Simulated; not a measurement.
# SrCo2As2: which magnetic order is lowest

Aim: find out whether SrCo2As2 carries moments, and which collinear order costs least.

Calculated with an electronic-structure code; PBE; plane-wave spin-polarised DFT, collinear, default PAW files, self-consistent single point.

## 1. The structure

Symmetry: I4/mmm, No. 139, tetragonal system. Conventional cell: a = 3.982 Å, b = 3.982 Å, c = 11.449 Å, α = 90.00°, β = 90.00°, γ = 90.00°. Nearest to Sr lie 8 As at 3.29 Å and 8 Co at 3.49 Å. Nearest to Co lie 4 As at 2.30 Å and 4 Co at 2.82 Å and 4 Sr at 3.49 Å. Nearest to As lie 4 Co at 2.30 Å and 4 Sr at 3.29 Å. Farther neighbours are not listed.

Structure file:

```cif
data_structure
_symmetry_space_group_name_H-M 'P 1'
_symmetry_Int_Tables_number 1
_cell_length_a 6.3792
_cell_length_b 6.3792
_cell_length_c 6.3792
_cell_angle_alpha 143.632
_cell_angle_beta 143.632
_cell_angle_gamma 52.378
_cell_volume 90.75
loop_
_atom_site_label
_atom_site_type_symbol
_atom_site_fract_x
_atom_site_fract_y
_atom_site_fract_z
_atom_site_occupancy
Sr1 Sr 0.00000 0.00000 0.00000 1
Co2 Co 0.75000 0.25000 0.50000 1
Co3 Co 0.25000 0.75000 0.50000 1
As4 As 0.35135 0.35135 0.00000 1
As5 As 0.64865 0.64865 0.00000 1
```

## 2. Order 1, typed as ferro ++

The first start has every moment pointing the same way.

input.yaml reads:

```yaml
crystal:
  lattice:
    - [-1.9907572976, 1.9907572976, 5.7243631815]
    - [1.9907572976, -1.9907572976, 5.7243631815]
    - [1.9907572976, 1.9907572976, -5.7243631815]
  atoms:
    - { symbol: Sr, position: [0.0, 0.0, 0.0] }
    - { symbol: Co, position: [0.75, 0.25, 0.5], spin: 2.0 }
    - { symbol: Co, position: [0.25, 0.75, 0.5], spin: 2.0 }
    - { symbol: As, position: [0.35135471, 0.35135471, 0.0] }
    - { symbol: As, position: [0.64864529, 0.64864529, 0.0] }
magnetization:
  spin_polarized: true
kpoints:
  mp_grid: { grid: [12, 12, 12] }
hamiltonian:
  xc: pbe
scf:
  occupations: { method: fermi_dirac, width: 0.15 }
checkpoint:
  write: ground.run
  compress: false
  write_wavefunctions: false
  write_every: 100000
```

Run with:

```sh
dft run input.yaml --threads 4 --pin off --max-ram 8192MiB --backend cpu --events-out ev --progress --plain --runs-dir out
```

Then come: start 2: antiferro +−; order 3, typed as antiferro q=(0,0,1/2) +−+−; run 4 (antiferro q=(0,1/2,0) +−+−); energies of the orders. Settings of the main run: cutoff 420 eV, 12×12×12 k-mesh, Fermi-Dirac occupations, smearing width 0.15 eV, start orbitals atoms, PAW set soft 2.

Q: Predict the largest site moment in that state and net moment a cell in that state.

The site moments add up to 0.89 μB, as the cell's moment does. Symmetry leaves 3 kinds of site among the 5 atoms, and equivalent atoms carry values of equal size. Of the runs that finished, the ferromagnetic state from the start «antiferro +−» lies lowest, with moments up to 0.437 μB, 5.9 meV a magnetic atom below the next, an antiferromagnetic state.

- lowest state found: ferromagnetic (started as antiferro +−)
- largest site moment in that state: 0.437 μB
- net moment a cell in that state: 0.89 μB
- next state: antiferromagnetic, 5.88 meV a magnetic atom higher

1 of 3 starts lost or turned typed moments, so their energies belong to the state reached, not the one typed. Not in the ranking, since the run did not finish: «antiferro q=(0,1/2,0) +−+−». These are free energies at a smearing of 0.15 eV; extrapolated to zero width the step to the next state is 18.2 meV a magnetic atom.

Measured cost of this study's runs, whether or not they are used above (PBE, spin-polarised, SrCo2As2, cutoff 420 eV), all on 4 threads of Arm Neoverse V2, shared host:

| run | atoms | k-mesh | runs | wall time |
| --- | --- | --- | --- | --- |
| SCF | 5 | 12×12×12 | 2 | 29 s to 2.1 min each |
| SCF | 10 | 12×12×6 | 1 | 2.7 min |
| SCF (stopped at its time limit) | 10 | 12×6×12 | 1 | 5 min |

[Logs and program files are shortened in this print: banners, set-up blocks, solver, clock and traceback lines can be left out without a mark of their own.]

[Logs are printed without paths, hosts, clocks, repeated set-up lines and the standing remarks that a program may print on its own settings, such as how far it seeks lower states.]

[Hosts, paths, dates, database ids (printed as entryN), source tags and the programs' standing remarks are cut or masked in the printed files.]

[Where a cell is said to come from a database of computed structures, the database is the Materials Project.]
